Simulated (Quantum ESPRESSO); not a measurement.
# Bands by layer and vacuum level of the (001) face of hcp Mg (10-atom slab), part 3 of 3

Aim: the bands that angle-resolved photoemission would see on the (001) face of hcp Mg (10-atom slab), and the vacuum level.

From the literature, measured:
- Work function, clean Mg(0001) work function: 3.84 eV (clean Mg surface, quoted literature value; literature value quoted for comparison; surface orientation of the measured sample not stated explicitly). Quoted in “O adsorption and incipient oxidation of the Mg(0001) surface”, 2003, arxiv:cond-mat/0307038.
- Relaxation, expansion of first interlayer distance relative to bulk spacing: 1.7 % (clean Mg(0001), quoted literature value; literature value quoted for comparison; temperature not stated). Quoted in “O adsorption and incipient oxidation of the Mg(0001) surface”, 2003, arxiv:cond-mat/0307038.

Quantum ESPRESSO 7.5; DFT, PBEsol, plane waves, ultrasoft GBRV pseudopotentials, scalar-relativistic.

So far, work function, upper face (eV): step 4 (planar potential and vacuum level) 3.75.

**5. Bands by layer**

The bands are solved at chosen points on the fixed potential, and their plane-wave coefficients give each state's share by layer.

The input, bands.in:

```
&control
  calculation = 'bands'
  prefix = 'pes'
  outdir = './tmp'
  pseudo_dir = './pp'
  verbosity = 'high'
/
&system
  ibrav = 0
  nat = 10
  ntyp = 1
  ecutwfc = 40.0
  ecutrho = 200.0
  occupations = 'smearing'
  nbnd = 63
  smearing = 'fd'
  degauss = 0.00367
/
&electrons
  conv_thr = 6e-08
  mixing_beta = 0.3
  electron_maxstep = 120
  mixing_mode = 'local-TF'
  diago_full_acc = .true.
/
ATOMIC_SPECIES
Mg 24.3050 mg_pbesol_v1.4.uspp.F.UPF
CELL_PARAMETERS angstrom
 3.208999910 0.000000000 0.000000000
 1.604499960 2.779074150 0.000000000
 0.000000000 0.000000000 37.451371560
ATOMIC_POSITIONS crystal
Mg 0.000000000 0.000000000 0.809679550
Mg 0.666666670 0.666666670 0.740005890
Mg 0.000000000 0.000000000 0.671950050
Mg 0.666666670 0.666666670 0.604363650
Mg 0.000000000 0.000000000 0.534787880
Mg 0.666666670 0.666666670 0.465212120
Mg 0.000000000 0.000000000 0.395636350
Mg 0.666666670 0.666666670 0.328049950
Mg 0.000000000 0.000000000 0.259994110
Mg 0.666666670 0.666666670 0.190320450
K_POINTS crystal
48
 -0.33333333 0.33333333 0.00000000 1
 -0.36666667 0.31666667 0.00000000 1
 -0.40000000 0.30000000 0.00000000 1
 -0.43333333 0.28333333 0.00000000 1
 -0.46666667 0.26666667 0.00000000 1
 0.50000000 0.25000000 0.00000000 1
 ! [... 40 more points ...]
 -0.36666667 0.26666667 0.00000000 1
 -0.35000000 0.30000000 0.00000000 1
```

Run with:

```bash
$ OMP_NUM_THREADS=1 mpirun -n 4 pw.x -nk 4 -in bands.in > bands.out
```

The log of the run:

```text
[banner, memory and clock lines left out]
Program PWSCF v.7.5 starts

          URL

     Atomic positions and unit cell read from directory:
     ./tmp/pes.save/

     Message from routine setup:
     using ibrav=0 with symmetry is DISCOURAGED, use correct ibrav instead

     G-vector sticks info

     bravais-lattice index     =            0
     lattice parameter (alat)  =       6.0641  a.u.
     unit-cell volume          =    2253.8975 (a.u.)^3
     number of atoms/cell      =           10
     number of atomic types    =            1
     number of electrons       =       100.00
     number of Kohn-Sham states=           63
     kinetic-energy cutoff     =      40.0000  Ry
     charge density cutoff     =     200.0000  Ry
     Exchange-correlation= SLA  PW   PSX  PSC
                           (   1   4  10   8   0   0   0)

     celldm(1)=   6.064131  celldm(2)=   0.000000  celldm(3)=   0.000000
     celldm(4)=   0.000000  celldm(5)=   0.000000  celldm(6)=   0.000000

     crystal axes: (cart. coord. in units of alat)
               a(1) = (   1.000000   0.000000   0.000000 )
               a(2) = (   0.500000   0.866025   0.000000 )
               a(3) = (   0.000000   0.000000  11.670730 )

     reciprocal axes: (cart. coord. in units 2 pi/alat)
               b(1) = (  1.000000 -0.577351  0.000000 )
               b(2) = (  0.000000  1.154701  0.000000 )
               b(3) = (  0.000000  0.000000  0.085684 )

     PseudoPot. # 1 for Mg read from file:
     ./pp/mg_pbesol_v1.4.uspp.F.UPF
     Pseudo is Ultrasoft, Zval = 10.0
     Generated by new atomic code, or converted to UPF format
     Using radial grid of  821 points,  7 beta functions with:
                l(1) =   0
                l(2) =   0
                l(3) =   0
                l(4) =   1
                l(5) =   1
                l(6) =   2
                l(7) =   2
     Q(r) pseudized with  8 coefficients,  rinner =    1.200   1.200   1.200
                                                       1.200   1.200

     atomic species   valence    mass     pseudopotential
     Mg               10.00    24.30500     Mg( 1.00)

     12 Sym. Ops., with inversion, found ( 6 have fractional translation)

                                    s                        frac. trans.

      isym =  1     identity

 cryst.   s( 1) = (     1          0          0      )
                  (     0          1          0      )
                  (     0          0          1      )

 cart.    s( 1) = (  1.0000000 -0.0000000  0.0000000 )
                  (  0.0000000  1.0000000  0.0000000 )
                  (  0.0000000  0.0000000  1.0000000 )

      isym =  2     180 deg rotation - cart. axis [1,0,0]

 cryst.   s( 2) = (     1          0          0      )    f =(  0.3333333 )
                  (     1         -1          0      )       (  0.3333333 )
                  (     0          0         -1      )       (  0.0000000 )

 cart.    s( 2) = (  1.0000000 -0.0000000  0.0000000 )    f =(  0.5000000 )
                  (  0.0000000 -1.0000000  0.0000000 )       (  0.2886750 )
                  (  0.0000000  0.0000000 -1.0000000 )       (  0.0000000 )

      isym =  3     120 deg rotation - cryst. axis [0,0,1]

 cryst.   s( 3) = (    -1          1          0      )
                  (    -1          0          0      )
                  (     0          0          1      )

 cart.    s( 3) = ( -0.5000000 -0.8660258  0.0000000 )
                  (  0.8660250 -0.5000000  0.0000000 )
                  (  0.0000000  0.0000000  1.0000000 )

      isym =  4     120 deg rotation - cryst. axis [0,0,-1]

 cryst.   s( 4) = (     0         -1          0      )
                  (     1         -1          0      )
                  (     0          0          1      )

 cart.    s( 4) = ( -0.5000000  0.8660258  0.0000000 )
[...]
isym =  5     180 deg rotation - cryst. axis [0,1,0]

 cryst.   s( 5) = (     0         -1          0      )    f =(  0.3333333 )
                  (    -1          0          0      )       (  0.3333333 )
                  (     0          0         -1      )       (  0.0000000 )

 cart.    s( 5) = ( -0.5000000 -0.8660258  0.0000000 )    f =(  0.5000000 )
                  ( -0.8660250  0.5000000  0.0000000 )       (  0.2886750 )
                  (  0.0000000  0.0000000 -1.0000000 )       (  0.0000000 )

      isym =  6     180 deg rotation - cryst. axis [1,1,0]

 cryst.   s( 6) = (    -1          1          0      )    f =(  0.3333333 )
                  (     0          1          0      )       (  0.3333333 )
                  (     0          0         -1      )       (  0.0000000 )

 cart.    s( 6) = ( -0.5000000  0.8660258  0.0000000 )    f =(  0.5000000 )
[...]
isym =  7     inversion

 cryst.   s( 7) = (    -1          0          0      )    f =(  0.3333333 )
[...]
cart.    s( 7) = ( -1.0000000  0.0000000  0.0000000 )    f =(  0.5000000 )
[...]
isym =  8     inv. 180 deg rotation - cart. axis [1,0,0]

 cryst.   s( 8) = (    -1          0          0      )
[...]
cart.    s( 8) = ( -1.0000000  0.0000000  0.0000000 )
[...]
isym =  9     inv. 120 deg rotation - cryst. axis [0,0,1]

 cryst.   s( 9) = (     1         -1          0      )    f =(  0.3333333 )
[...]
Dynamical RAM for                spsi:      18.51 MB

     Dynamical RAM for      wfcinit/wfcrot:      18.60 MB

     Dynamical RAM for           addusdens:      89.76 MB

     The potential is recalculated from file :
     ./tmp/pes.save/charge-density

     negative rho (up, down):  2.733E-05 0.000E+00
     Starting wfcs are   50 randomized atomic wfcs +   13 random wfcs

     Band Structure Calculation
     Davidson diagonalization with overlap

     Computing kpt #:     1  of    12 on this pool

     Computing kpt #:     2  of    12 on this pool

     Computing kpt #:     3  of    12 on this pool

     Computing kpt #:     4  of    12 on this pool

     Computing kpt #:     5  of    12 on this pool

     Computing kpt #:     6  of    12 on this pool

     Computing kpt #:     7  of    12 on this pool

     Computing kpt #:     8  of    12 on this pool

     Computing kpt #:     9  of    12 on this pool

     Computing kpt #:    10  of    12 on this pool

     Computing kpt #:    11  of    12 on this pool

     Computing kpt #:    12  of    12 on this pool

     ethr =  6.00E-11,  avg # of iterations = 39.3

     End of band structure calculation

          k =-0.3333 0.5774 0.0000 (  9708 PWs)   bands (ev):

   -73.3552 -73.3552 -73.1468 -73.1468 -73.1086 -73.1086 -73.0858 -73.0858
   -73.0700 -73.0700 -40.3355 -40.3355 -40.3081 -40.3081 -40.3080 -40.3080
   -40.1161 -40.1161 -40.1156 -40.1111 -40.1057 -40.1057 -40.0763 -40.0763
   -40.0761 -40.0761 -40.0698 -40.0698 -40.0532 -40.0532 -40.0518 -40.0518
   -40.0508 -40.0508 -40.0358 -40.0358 -40.0342 -40.0342 -40.0313 -40.0313
     1.9698   1.9843   1.9843   2.0947   2.0989   2.0989   2.3432   2.3432
     2.3628   2.5930   2.5930   2.6818   2.9384   2.9384   3.0766   3.5986
     4.1752   4.2431   4.2431   4.6842   4.6842   4.8436   5.2979

          k =-0.3667 0.5774 0.0000 (  9704 PWs)   bands (ev):

   -73.3552 -73.3552 -73.1469 -73.1468 -73.1086 -73.1086 -73.0858 -73.0858
   -73.0700 -73.0700 -40.3355 -40.3355 -40.3091 -40.3091 -40.3069 -40.3069
   -40.1168 -40.1163 -40.1147 -40.1108 -40.1060 -40.1053 -40.0772 -40.0772
[...]
3.9412   4.3343   4.4551   4.5449   4.7541   4.9555   5.3200

          k =-0.4000 0.5774 0.0000 (  9724 PWs)   bands (ev):

[...]
3.8315   4.1190   4.6391   4.7537   4.8129   5.0807   5.2789

          k =-0.4333 0.5774 0.0000 (  9710 PWs)   bands (ev):

[...]
4.0781   4.1897   4.3864   4.9770   5.1210   5.2337   5.3937

          k =-0.4667 0.5774 0.0000 (  9688 PWs)   bands (ev):

[...]
4.2993   4.4734   4.5704   4.8004   5.1212   5.3987   5.5165

          k = 0.5000-0.0000 0.0000 (  9684 PWs)   bands (ev):

[...]
4.5793   4.6415   4.7535   4.9004   4.9933   5.8116   5.9382

          k = 0.4667-0.0000 0.0000 (  9666 PWs)   bands (ev):

[...]
4.8717   5.0016   5.1443   5.3569   5.4451   5.8265   6.2525

          k = 0.4333 0.0000 0.0000 (  9634 PWs)   bands (ev):

[...]
5.2916   5.4942   5.6098   5.7503   5.8398   5.9363   6.4186

          k = 0.4000-0.0000 0.0000 (  9600 PWs)   bands (ev):

[...]
5.7323   5.9825   6.0191   6.0806   6.3064   6.4258   6.4319

          k = 0.3667-0.0000 0.0000 (  9600 PWs)   bands (ev):

[...]
6.2863   6.4072   6.4739   6.5682   6.6378   6.8735   6.9017

          k = 0.3333 0.0000 0.0000 (  9600 PWs)   bands (ev):

[...]
k = 0.3000-0.0000 0.0000 (  9590 PWs)   bands (ev):

[...]
k = 0.2667-0.0000 0.0000 (  9590 PWs)   bands (ev):

[...]
k = 0.2333 0.0000 0.0000 (  9582 PWs)   bands (ev):

[...]
k = 0.2000-0.0000 0.0000 (  9588 PWs)   bands (ev):

[...]
k = 0.1667-0.0000 0.0000 (  9576 PWs)   bands (ev):

[...]
k = 0.1333 0.0000 0.0000 (  9570 PWs)   bands (ev):

[...]
k = 0.1000-0.0000 0.0000 (  9559 PWs)   bands (ev):

[...]
k = 0.0667-0.0000 0.0000 (  9557 PWs)   bands (ev):

[...]
k = 0.0333 0.0000 0.0000 (  9529 PWs)   bands (ev):

[...]
k = 0.0000 0.0000 0.0000 (  9479 PWs)   bands (ev):

[...]
k = 0.3889-0.2245 0.0000 (  9656 PWs)   bands (ev):

[...]
k = 0.4167-0.2406 0.0000 (  9652 PWs)   bands (ev):

[...]
k = 0.4444-0.2566 0.0000 (  9652 PWs)   bands (ev):

[...]
k = 0.4722-0.2726 0.0000 (  9666 PWs)   bands (ev):

[...]
k = 0.5000-0.2887 0.0000 (  9648 PWs)   bands (ev):

[...]
k =-0.4833 0.3175 0.0000 (  9650 PWs)   bands (ev):

[...]
k =-0.4667 0.3464 0.0000 (  9652 PWs)   bands (ev):

[...]
k =-0.4500 0.3753 0.0000 (  9636 PWs)   bands (ev):

[...]
k =-0.4333 0.4041 0.0000 (  9636 PWs)   bands (ev):

[...]
k =-0.4167 0.4330 0.0000 (  9678 PWs)   bands (ev):

[...]
4.5507   4.6711   4.9956   5.5332   5.6718   5.8965   6.1193

          k =-0.4000 0.4619 0.0000 (  9700 PWs)   bands (ev):

[...]
4.3803   4.4669   4.8337   5.3482   5.3628   5.6080   5.7010

          k =-0.3833 0.4907 0.0000 (  9706 PWs)   bands (ev):

[...]
3.9263   4.2175   4.9347   4.9716   5.0221   5.3194   5.3983

          k =-0.3667 0.5196 0.0000 (  9702 PWs)   bands (ev):

[...]
3.7811   4.4336   4.5567   4.6859   4.9143   5.1675   5.2393

          k =-0.3500 0.5485 0.0000 (  9720 PWs)   bands (ev):

[...]
-40.1170 -40.1163 -40.1146 -40.1108 -40.1060 -40.1053 -40.0773 -40.0773
   -40.0750 -40.0750 -40.0698 -40.0698 -40.0533 -40.0533 -40.0526 -40.0526
   -40.0500 -40.0500 -40.0362 -40.0362 -40.0337 -40.0337 -40.0313 -40.0313
     1.6867   1.7020   1.8088   1.8216   2.0697   2.0809   2.3626   2.3637
     2.5839   2.6576   2.7100   2.7295   2.9386   3.1821   3.2772   3.4893
     4.0122   4.2948   4.4609   4.6175   4.6903   5.0386   5.1372

     XML data file, pseudopotentials, collected wavefunctions

                                        0.00s GPU  (     561 calls)
```

Wall time 2.1 min (4 MPI ranks of Arm Neoverse V1, shared host).

A(k,E), total over k along the path and E. Zero: Fermi level.

Values in eV⁻¹, 12 rows by 16 columns, each cell a mean:
```
4.4 5.2 4.6 1.1 1.0 1.1 1.1 1.1 1.1 1.0 3.2 2.6 2.3 2.3 3.3 4.7
4.0 5.7 1.5 1.0 1.0 1.1 0.8 1.0 1.1 0.9 2.3 3.4 2.6 2.6 3.7 3.5
6.2 4.0 1.5 0.9 1.1 0.8 0.7 0.6 1.0 0.8 1.4 3.5 3.2 2.9 3.7 5.7
7.5 1.8 1.3 1.4 0.9 0.6 1.0 0.9 0.6 1.3 1.3 2.7 2.6 2.8 3.5 8.2
2.3 2.1 1.3 1.1 1.3 1.4 1.1 1.2 1.5 1.1 1.3 2.2 5.4 5.8 6.8 2.7
0.6 2.6 1.7 1.3 1.1 1.1 1.2 1.1 1.1 1.2 1.4 1.9 4.7 4.5 1.2 0.2
0.1 1.9 2.2 1.5 1.3 1.2 1.2 1.2 1.2 1.4 1.7 2.7 0.8 0.2 0.1 0.1
0.0 0.2 2.7 1.9 1.5 1.5 1.3 1.4 1.4 1.7 2.5 1.8 0.1 0.1 0.0 0.0
0.0 0.0 1.0 2.9 1.9 1.6 1.9 1.8 1.7 2.3 2.6 0.2 0.0 0.0 0.0 0.0
0.0 0.0 0.1 1.5 3.0 2.3 1.8 2.0 2.6 2.9 0.4 0.0 0.0 0.0 0.0 0.0
0.0 0.0 0.0 0.1 1.3 3.1 3.4 3.3 2.3 0.3 0.0 0.0 0.0 0.0 0.0 0.0
0.0 0.0 0.0 0.0 0.1 0.2 0.5 0.3 0.1 0.0 0.0 0.0 0.0 0.0 0.0 0.0
```
Columns: k along the path (Å⁻¹) from 0 to 3.09; rows upwards: E (eV) from -7.7 to 2.65.

A(k,E), top over k along the path and E. Zero: Fermi level.

Ten even steps from '0' (0.00 eV⁻¹) to '9' (1.01 eV⁻¹), each cell a mean:
```
355842203210000231134233211354
547831120123333102223442333245
456211102200000121024532113534
452111110122222101104433443474
963122002100000021021333345459
852112210122122200211144444268
432111221000000012211223313754
122211121210001222111156677431
012211102212222121111235554200
002221110122222201122223321000
001222211100000121112221000000
000222211122222102122210000000
000122221210000111222200000000
000012212112221122222000000000
000002222221112222221000000000
000001222221111222210000000000
000000122222222222100000000000
000000012232223221000000000000
000000001122222210000000000000
000000000011111000000000000000
000000000000000000000000000000
000000000000000000000000000000
```
Columns: k along the path (Å⁻¹) from 0 to 3.09; rows upwards: E (eV) from -7.7 to 2.65.

A(k,E), middle over k along the path and E. Zero: Fermi level.

Ten even steps from '0' (0.00 eV⁻¹) to '9' (1.15 eV⁻¹), each cell a mean:
```
242351001100000010043111101432
433631000011111000022212333244
337411100000000000022221101224
134210010000000001103221111431
344110001000000011011412233254
872100100111111100001332222137
931010000000000001001212111349
321101000100000100010142333573
021110100001110000110134356620
022110010000001001001126764100
002111001100000110011123210000
001211100011111100111120000000
000221110000000001112210000000
000121101001110011022200000000
000022210111111101222000000000
000003221001110012230000000000
000000221210001221310000000000
000000033122222123100000000000
000000003331112331000000000000
000000000233333200000000000000
000000000001110000000000000000
000000000000000000000000000000
```
Columns: k along the path (Å⁻¹) from 0 to 3.09; rows upwards: E (eV) from -7.7 to 2.65.

Peaks of A(k,E) at the labelled points: for each region the eleven nearest the zero at most, each over 6 % of that point's highest, and the highest may be left out; weight and spread sum the levels within three half widths or 0.3 eV, so near peaks share levels. Peaks of the spectral function, the first 40 of 77 rows:

| point | weight on | E (eV) | A (1/eV) | weight near the peak | rms spread of levels (eV) |
| --- | --- | --- | --- | --- | --- |
| K | total | -0.54 | 16.85 | 6 | 0.059 |
| K | total | -0.46 | 17.32 | 9 | 0.155 |
| K | total | -0.18 | 14.58 | 8 | 0.194 |
| K | total | 0.06 | 12.02 | 6 | 0.14 |
| K | total | 0.4 | 10.22 | 4 | 0.143 |
| K | total | 1.06 | 4.635 | 1 | 0 |
| K | total | 1.7 | 10.96 | 3 | 0.032 |
| K | total | 2.16 | 9.209 | 3 | 0.075 |
| K | top | -0.44 | 0.506 | 0.296 | 0.144 |
| K | top | -0.18 | 0.853 | 0.377 | 0.18 |
| K | top | 0.14 | 0.978 | 0.795 | 0.138 |
| K | top | 0.4 | 2.466 | 0.833 | 0.114 |
| K | top | 1.06 | 0.706 | 0.156 | 0 |
| K | top | 1.68 | 1.084 | 0.303 | 0.034 |
| K | top | 2.16 | 1.127 | 0.372 | 0.075 |
| K | middle | -0.56 | 1.959 | 0.482 | 0.025 |
| K | middle | -0.18 | 2.295 | 0.757 | 0.118 |
| K | middle | 0.06 | 1.1 | 0.754 | 0.114 |
| K | middle | 0.54 | 0.774 | 0.243 | 0.067 |
| K | middle | 1.06 | 0.226 | 0.04 | 0 |
| K | middle | 1.7 | 1.227 | 0.341 | 0.032 |
| K | middle | 2.16 | 1 | 0.295 | 0.067 |
| Γ | total | -5.06 | 4.206 | 1 | 0 |
| Γ | total | -4.44 | 4.137 | 1 | 0 |
| Γ | total | -3.72 | 4.099 | 1 | 0 |
| Γ | total | -2.86 | 4.037 | 1 | 0 |
| Γ | total | -1.96 | 4.077 | 1 | 0 |
| Γ | total | -1.28 | 4.058 | 1 | 0 |
| Γ | total | -0.1 | 4.016 | 1 | 0 |
| Γ | total | 0.96 | 4.057 | 1 | 0 |
| Γ | total | 1.94 | 4.064 | 1 | 0 |
| Γ | top | -5.06 | 0.63 | 0.151 | 0 |
| Γ | top | -4.44 | 0.599 | 0.145 | 0 |
| Γ | top | -3.72 | 0.519 | 0.126 | 0 |
| Γ | top | -2.86 | 0.486 | 0.12 | 0 |
| Γ | top | -1.96 | 0.647 | 0.159 | 0 |
| Γ | top | -1.28 | 0.64 | 0.158 | 0 |
| Γ | top | -0.1 | 0.551 | 0.137 | 0 |
| Γ | top | 0.96 | 0.704 | 0.174 | 0 |
| Γ | top | 1.94 | 0.816 | 0.201 | 0 |

States with weight above 0.08 nearest the zero at K of the zone, within the window kept, -6.8 to 2.7 eV (levels that the program groups as degenerate share a row):

| E (eV) | weight, total | weight, top | weight, middle |
| --- | --- | --- | --- |
| -0.57 | 1.00 | 0.01 | 0.16 |
| -0.55 | 2.00 | 0.02 | 0.31 |
| -0.44 | 1.00 | 0.04 | 0.01 |
| -0.44 | 2.00 | 0.05 | 0.01 |
| -0.19 | 2.00 | 0.10 | 0.35 |
| -0.17 | 1.00 | 0.07 | 0.19 |
| 0.06 | 2.00 | 0.11 | 0.20 |
| 0.15 | 1.00 | 0.12 | 0.02 |
| 0.40 | 2.00 | 0.56 | 0.09 |
| 0.54 | 1.00 | 0.15 | 0.15 |

States with weight above 0.08 nearest the zero at Γ of the zone, within the window kept, -6.8 to 2.7 eV (levels that the program groups as degenerate share a row):

```csv
E (eV),"weight, total","weight, top","weight, middle"
-5.62,1.00,0.15,0.16
-5.06,1.00,0.15,0.04
-4.43,1.00,0.14,0.13
-3.71,1.00,0.13,0.06
-2.87,1.00,0.12,0.12
-1.95,1.00,0.16,0.06
-1.27,1.00,0.16,0.08
-0.09,1.00,0.14,0.12
0.96,1.00,0.17,0.06
1.94,1.00,0.20,0.09
```

States with weight above 0.08 nearest the zero at M of the zone, within the window kept, -6.8 to 2.7 eV (levels that the program groups as degenerate share a row):

| E (eV) | weight, total | weight, top | weight, middle |
| --- | --- | --- | --- |
| -1.38 | 1.00 | 0.10 | 0.04 |
| -1.35 | 1.00 | 0.09 | 0.04 |
| -1.02 | 1.00 | 0.20 | 0.11 |
| -0.99 | 1.00 | 0.19 | 0.11 |
| -0.23 | 1.00 | 0.12 | 0.08 |
| -0.18 | 1.00 | 0.11 | 0.07 |
| 0.28 | 1.00 | 0.14 | 0.12 |
| 0.36 | 1.00 | 0.13 | 0.13 |
| 0.95 | 1.00 | 0.12 | 0.06 |
| 1.04 | 1.00 | 0.12 | 0.05 |

**6. Summary of results**

```yaml
work_function: 3.75 eV
```

In words: The Fermi level of the (001) face of hcp Mg (10-atom slab) lies 3.75 eV below the vacuum. No level with weight over 0.3 between −3.0 and 2.8 eV at the labelled points has over 36 % of its weight in the top region and under 6 % in the middle, the test used here for a surface state; levels near these limits can still be surface states of a thicker slab. Against experiment, the work function is 3.75 eV here and 3.84 eV measured (quoted in “O adsorption and incipient oxidation of the Mg(0001) surface”, 2003, arxiv:cond-mat/0307038), 0.09 eV lower in the calculation. Small or evenly spaced maxima in the DOS and spectra can be ripples of the k-mesh or the slab's few quantum-well levels.

[Logs are printed without paths, hosts, clocks, repeated set-up lines and the standing remarks that a program may print on its own settings, such as how far it seeks lower states.]

[Hosts, paths, dates, database ids (printed as entryN), source tags and the programs' standing remarks are cut or masked in the printed files.]

[Maps of the electrostatic potential energy from the unnamed code leave out the sawtooth potential of an applied field or a dipole correction, so their vacuum need not be flat; work functions include it.]
